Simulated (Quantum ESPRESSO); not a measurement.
# GdAlO3 (Pm-3m): the O K absorption edge, part 4 of 4

Aim: the near-edge shape at the O K edge of GdAlO3 (Pm-3m), and what the core hole does to it.

Quantum ESPRESSO 7.5; X-ray absorption near-edge structure, plane-wave PAW PBEsol, one-electron final states by a Lanczos continued fraction.

So far. Step 8 (Spectrum with FCH, O atom 3): The hole costs E(hole) − E(ground) = 523.15 eV, and the lowest empty level of the hole cell lies at 13.99 eV, which puts the zero at 537.14 eV. One term is added: -8.91 eV, since the hole is spin-paired here and a spin-polarised one costs that much less in the free atom (computed apart). The photon energy is then 528.23 eV.

### 15. Supercell with HCH, O atom 3

Level of this step: plane-wave PAW DFT, PBEsol, scalar-relativistic, self-consistent field (Quantum ESPRESSO).

The holes are 5.3 Å apart. Half a hole is Slater's transition state, a compromise that weakens the attraction.

Changed against the first core-hole run: core hole from full to half.

Input file scf.in:

```
&control
   calculation='scf', prefix='x', pseudo_dir='../pp', outdir='tmp', tprnfor=.true.
/
&system
   ibrav=0, nat=10, ntyp=4, nbnd=36
   ecutwfc=50, ecutrho=360
   occupations='fixed'
   tot_charge=0.5
/
&electrons
   conv_thr=1.0e-07, electron_maxstep=120
   mixing_beta=0.5
/
ATOMIC_SPECIES
Gd 1.0 Gd.pbesol-spdn-kjpaw.UPF
Al 1.0 Al.pbesol-nl-kjpaw.UPF
O0 1.0 O.pbesol-n-kjpaw-1shch.UPF
O 1.0 O.pbesol-n-kjpaw.UPF
CELL_PARAMETERS angstrom
  3.73532800 0.00000000 3.73532800
  0.00000000 3.73532800 3.73532800
  -3.73532800 -3.73532800 0.00000000
ATOMIC_POSITIONS crystal
Gd   0.00000000 0.00000000 0.00000000
Gd   0.50000000 0.50000000 0.50000000
Al   0.25000000 0.25000000 0.75000000
Al   0.75000000 0.75000000 0.25000000
O0   0.00000000 0.00000000 0.50000000
O    0.50000000 0.50000000 0.00000000
O    0.50000000 0.00000000 0.00000000
O    0.00000000 0.50000000 0.50000000
O    0.00000000 0.50000000 0.00000000
O    0.50000000 0.00000000 0.50000000
K_POINTS automatic
4 4 4 0 0 0
```

Run with:

```
$ OMP_NUM_THREADS=1 mpirun --oversubscribe --bind-to none -np 4 pw.x -nk 4 -in scf.in > scf.out
```

Output:

```text
     [... banner and references ...]
[banner, memory and clock lines left out]
using ibrav=0 with symmetry is DISCOURAGED, use correct ibrav instead

     G-vector sticks info

     bravais-lattice index     =            0
     lattice parameter (alat)  =       9.9826  a.u.
     unit-cell volume          =     703.4169 (a.u.)^3
     number of atoms/cell      =           10
     number of atomic types    =            4
     number of electrons       =        64.00
     number of Kohn-Sham states=           36
     kinetic-energy cutoff     =      50.0000  Ry
     charge density cutoff     =     360.0000  Ry
     scf convergence threshold =      1.0E-07
     mixing beta               =       0.5000
     number of iterations used =            8  plain     mixing
     Exchange-correlation= SLA  PW   PSX  PSC
                           (   1   4  10   8   0   0   0)

     celldm(1)=   9.982576  celldm(2)=   0.000000  celldm(3)=   0.000000
     celldm(4)=   0.000000  celldm(5)=   0.000000  celldm(6)=   0.000000

     crystal axes: (cart. coord. in units of alat)
               a(1) = (   0.707107   0.000000   0.707107 )
               a(2) = (   0.000000   0.707107   0.707107 )
               a(3) = (  -0.707107  -0.707107   0.000000 )

     reciprocal axes: (cart. coord. in units 2 pi/alat)
               b(1) = (  0.707107 -0.707107  0.707107 )
               b(2) = ( -0.707107  0.707107  0.707107 )
               b(3) = ( -0.707107 -0.707107  0.707107 )

     PseudoPot. #1 for Gd:     Pseudo is Projector augmented-wave + core cor, Zval = 11.0

     PseudoPot. #2 for Al:     Pseudo is Projector augmented-wave + core cor, Zval =  3.0

     ../pp/O.pbesol-n-kjpaw-1shch.UPF
[...]
Davidson diagonalization with overlap
     ethr =  2.40E-10,  avg # of iterations =  1.0

     total energy              =   -1429.32732370 Ry
     estimated scf accuracy    <       0.00000033 Ry

     iteration # 34     ecut=    50.00 Ry     beta= 0.50
     Davidson diagonalization with overlap
     ethr =  2.40E-10,  avg # of iterations =  4.8

     End of self-consistent calculation

          k = 0.0000 0.0000 0.0000 (  4279 PWs)   bands (ev):

   -31.9116 -31.8645  -9.6902  -9.6902  -9.6012  -9.3970  -9.3970  -9.3613
    -8.7673  -6.9211  -5.8712  -5.8712  -5.1497  -5.0745   2.8308   5.3885
     5.6199   5.6199   6.8079   6.8079   7.3890   8.6091   8.9501   8.9501
     9.4425   9.6906  10.3167  10.3167  10.4763  11.0561  11.0561  11.1772
    13.9753  13.9941  15.6767  15.9343

     [... bands of 12 further k-points ...]

     highest occupied, lowest unoccupied level (ev):    11.1772   13.9753

!    total energy              =   -1429.32732376 Ry
     total all-electron energy =    -46922.323904 Ry
     estimated scf accuracy    <          8.0E-09 Ry

     The total energy is the sum of the following terms:
     one-electron contribution =     -25.22511969 Ry
     hartree contribution      =      60.47401923 Ry
     xc contribution           =    -175.71563971 Ry
     ewald contribution        =    -314.70452125 Ry
     one-center paw contrib.   =    -974.15606235 Ry

     convergence has been achieved in  34 iterations

     Forces acting on atoms (cartesian axes, Ry/au):

     atom    1 type  1   force =     0.00000000   -0.00000000    0.00000000
     atom    2 type  1   force =    -0.00000000    0.00000000   -0.00000000
     atom    3 type  2   force =     0.00000000   -0.00000000    0.05146324
[...]
atom    9 type  4   force =    -0.00000000   -0.00000000    0.00000000
     atom   10 type  4   force =     0.00000000    0.00000000   -0.00000000

     Total force =     0.072780     Total SCF correction =     0.000029

     XML data file, charge density, pseudopotentials, collected wavefunctions
```

Run time: 61 s. Hardware: 4 MPI ranks of Arm Neoverse V2, shared host; peak memory 0.19 GiB.

Energy with the hole: -638410.740 eV, cores included.

### 16. Spectrum with HCH, O atom 3

Changed against the first core-hole run: core hole from full to half.

Input file xspectra.in:

```
&input_xspectra
   calculation='xanes_dipole', edge='K'
   prefix='x', outdir='tmp', xiabs=3, xe0=12.5763
   xonly_plot=.false., x_save_file='xanes.sav'
   xniter=3000, xcheck_conv=20, xerror=0.005
   xcoordcrys=.false., xepsilon(1)=1, xepsilon(2)=0, xepsilon(3)=0
/
&plot
   xnepoint=413, xemin=-10, xemax=45, terminator=.true., cut_occ_states=.true.
   xgamma=0.4
/
&pseudos
   filecore='../O.wfc'
/
&cut_occ
   cut_desmooth=0.1, cut_stepl=0.05, cut_stepu=0.05, cut_ierror=1e-5
/
5 5 5 0 0 0
```

Run with:

```
$ OMP_NUM_THREADS=1 mpirun --oversubscribe --bind-to none -np 4 xspectra.x -nk 4 -in xspectra.in > xspectra.out
```

Output:

```text
     [... banner and references ...]
Reading input_file

     calculation: xanes_dipole

     xepsilon  [cartesian coordinates]:   1.000000   0.000000   0.000000

     xonly_plot: FALSE
        => complete calculation: Lanczos + spectrum plot

     filecore (core-wavefunction file): ../O.wfc

     main plot parameters:
        cut_occ_states: TRUE
        gamma_mode:  constant
        -> using xgamma [eV]:  0.40
        xemin [eV]: -10.00
        xemax [eV]:  45.00
        xnepoint:  413
        xe0 [eV]:  12.576300 (energy zero read in input file)

[...]
Results of STEP 1 successfully written in x_save_file
     x_save_file name:
     ->  xanes.sav
     x_save_file version:  2

     ... End STEP 1 ...

     ... Begin STEP 2 ...

     The spectrum is calculated using the following parameters:
        xe0 [eV]:   12.5763
        the occupied states are elimintate from the spectrum
        xemin [eV]: -10.00
        xemax [eV]:  45.00
        xnepoint:  413
        constant broadening parameter [eV]:    0.400
        Core level energy [eV]:  -543.1
         (from electron binding energy of neutral atoms in X-ray data booklet)

     Cross-section successfully written in xanes.dat

     ... End STEP 2 ...

                                END JOB XSpectra
```

Wall time 71 s (4 MPI ranks); peak memory 0.14 GiB.

| E (eV) | first run | this run |
| --- | --- | --- |
| -2.0 | 0.04 | 0.04 |
| -1.0 | 0.07 | 0.06 |
| 0.0 | 0.13 | 0.10 |
| 1.0 | 0.41 | 0.26 |
| 2.0 | 1.23 | 0.80 |
| 3.0 | 1.70 | 1.42 |
| 4.0 | 0.81 | 1.34 |
| 5.0 | 0.40 | 0.46 |
| 6.0 | 0.62 | 0.46 |
| 7.0 | 1.14 | 0.97 |
| 8.0 | 1.41 | 1.19 |
| 9.0 | 1.45 | 0.98 |
| 10.0 | 2.48 | 2.06 |
| 11.0 | 1.93 | 2.36 |
| 12.0 | 1.35 | 1.92 |
| 13.0 | 0.94 | 1.25 |
| 14.0 | 0.77 | 1.11 |
| 15.0 | 0.41 | 0.53 |
| 16.0 | 0.35 | 0.39 |
| 17.0 | 0.60 | 0.56 |
| 18.0 | 0.73 | 0.78 |
| 19.0 | 0.76 | 0.86 |
| 20.0 | 0.60 | 0.68 |
| 21.0 | 0.43 | 0.44 |
| 22.0 | 0.35 | 0.34 |
| 23.0 | 0.43 | 0.39 |
| 24.0 | 0.76 | 0.67 |
| 25.0 | 0.87 | 0.87 |
| 26.0 | 0.62 | 0.68 |
| 27.0 | 0.56 | 0.57 |
| 28.0 | 0.67 | 0.64 |
| 29.0 | 0.61 | 0.54 |
| 30.0 | 0.60 | 0.61 |
| 31.0 | 0.50 | 0.48 |
| 32.0 | 0.59 | 0.51 |

Against the first run the r.m.s. difference is 28 %. A shift of +0.6 eV leaves 16 %. The highest intensity below 16 eV goes from 10.3 eV (2.67) to 11.0 eV (2.36).

### 17. With and without the hole

Both curves are counted from their own zero, so only the shift of weight within the empty states shows.

| E (eV) | no hole | FCH |
| --- | --- | --- |
| -2.0 | 0.03 | 0.04 |
| -1.0 | 0.05 | 0.07 |
| 0.0 | 0.08 | 0.13 |
| 1.0 | 0.20 | 0.41 |
| 2.0 | 0.55 | 1.23 |
| 3.0 | 1.15 | 1.70 |
| 4.0 | 1.74 | 0.81 |
| 5.0 | 0.79 | 0.40 |
| 6.0 | 0.53 | 0.62 |
| 7.0 | 0.75 | 1.14 |
| 8.0 | 1.20 | 1.41 |
| 9.0 | 0.70 | 1.45 |
| 10.0 | 1.22 | 2.48 |
| 11.0 | 1.89 | 1.93 |
| 12.0 | 2.09 | 1.35 |
| 13.0 | 1.86 | 0.94 |
| 14.0 | 1.68 | 0.77 |
| 15.0 | 0.75 | 0.41 |
| 16.0 | 0.49 | 0.35 |
| 17.0 | 0.53 | 0.60 |
| 18.0 | 0.87 | 0.73 |
| 19.0 | 0.94 | 0.76 |
| 20.0 | 0.85 | 0.60 |
| 21.0 | 0.51 | 0.43 |
| 22.0 | 0.39 | 0.35 |
| 23.0 | 0.40 | 0.43 |
| 24.0 | 0.56 | 0.76 |
| 25.0 | 0.75 | 0.87 |
| 26.0 | 0.84 | 0.62 |
| 27.0 | 0.50 | 0.56 |
| 28.0 | 0.68 | 0.67 |
| 29.0 | 0.51 | 0.61 |
| 30.0 | 0.64 | 0.60 |
| 31.0 | 0.45 | 0.50 |
| 32.0 | 0.59 | 0.59 |

With each curve scaled to its own mean, the area from −2 to 6 eV with the hole is 5.0 against 4.6, and the centre of weight from −1 to 20 eV moves by -1.1 eV; the shape changes all the same, by 51 % r.m.s.

### 18. Outcome

| Property | Result |
| --- | --- |
| absorber and edge | O K, atom 3 of the ground-state input (counted from 1) |
| surroundings | 2 Al at 1.87 Å (linear, site symmetry 4/mmm) |
| highest intensity below 16 eV | 10.3 eV above the zero, height 2.67 |
| photon energy of the zero, with the added terms | 528.2 eV (raw 537.1 eV; PBEsol puts this hole about 2 eV below PBE, itself good to a few eV) |

**Reading.** The O K edge of atom 3, with 2 Al at 1.87 Å (linear, site symmetry 4/mmm), has its highest intensity of the first 16 eV at 10.3 eV above the zero, near 539 eV in photon energy (PBEsol puts this hole about 2 eV below PBE, itself good to a few eV), 2.7 times the mean level of the first 20 eV (Lorentzian half width 0.4 eV). With each curve scaled to its own mean, the area from −2 to 6 eV with the hole is 5.0 against 4.6, and the centre of weight from −1 to 20 eV moves by -1.1 eV; the shape changes all the same, by 51 % r.m.s. The neutral-cell energy lies +1.0 eV from the charged-cell zero, a gap made of the charged-cell error and of where the added electron settles. Changing the core hole from full to half alters the shape by 28 % r.m.s., so the choice matters here. The run has no spin polarisation, although Gd can carry a moment. Lanthanide 4f electrons are frozen in the core. The holes are only 5.3 Å apart, so the shape is probably not converged with cell size; no larger cell was run here. The structure is a computed Materials Project entry and may be a hypothetical form.

[Banner, clock and machine lines of the logs are left out without a mark of their own.]

[Logs are printed without paths, hosts, clocks, repeated set-up lines and the standing remarks that a program may print on its own settings, such as how far it seeks lower states.]

[Hosts, paths, dates, database ids (printed as entryN), source tags and the programs' standing remarks are cut or masked in the printed files.]

[Lists of maxima count a maximum above −3 eV only where it reaches 4 % of the highest in the window and stands out from its surroundings by 2 % of it (1.5 % where it reaches 55 %); shoulders and weaker maxima are passed over, and of the rest the first, up to two pre-edge ones and the few strongest are named.]
